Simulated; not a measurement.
Entries from a set of simulations; values are calculated unless marked as measured.

```cif
data_hfo2
_symmetry_space_group_name_H-M 'Fm-3m'
_symmetry_Int_Tables_number 225
_cell_length_a 5.0445
_cell_length_b 5.0445
_cell_length_c 5.0445
_cell_angle_alpha 90.000
_cell_angle_beta 90.000
_cell_angle_gamma 90.000
_cell_volume 128.37
loop_
_atom_site_label
_atom_site_type_symbol
_atom_site_symmetry_multiplicity
_atom_site_Wyckoff_symbol
_atom_site_fract_x
_atom_site_fract_y
_atom_site_fract_z
_atom_site_occupancy
Hf1 Hf 4 a 0.00000 0.00000 0.00000 1
O1 O 8 c 0.25000 0.75000 0.75000 1
_calc_subject 'HfO2 (Fm-3m): relaxing the cell for a phonon run'
_calc_method 'DFT PBEsol, scalar-relativistic, plane waves, PAW; PAW set soft_1'
_calc_program 'unnamed code'
_calc_settings_of_one_run 'cutoff 420 eV, 8×8×8 k-mesh, fixed occupations, PAW set soft 1'
_calc_cost '4 runs, 3.6 s in all on 4 threads of Intel Xeon 6975P-C (Granite Rapids), shared host (the runs of this entry)'
_calc_notes 'Spin-orbit coupling is left out, which can matter for the heavy elements here. The PAW files were made for PBE and serve the other functionals too.'
_calc_space_group_after_relaxation_within_0p01_a 'Fm-3m'
_calc_lattice_constant_a '5.045 Å'
_calc_lattice_constant_b '5.045 Å'
_calc_lattice_constant_c '5.045 Å'
_calc_volume_per_atom '10.7 Å³'
_calc_gap_on_the_k_mesh '3.69 eV'
```

[Logs are printed without paths, hosts, clocks, repeated set-up lines and the standing remarks that a program may print on its own settings, such as how far it seeks lower states.]

[Hosts, paths, dates, database ids (printed as entryN), source tags and the programs' standing remarks are cut or masked in the printed files.]
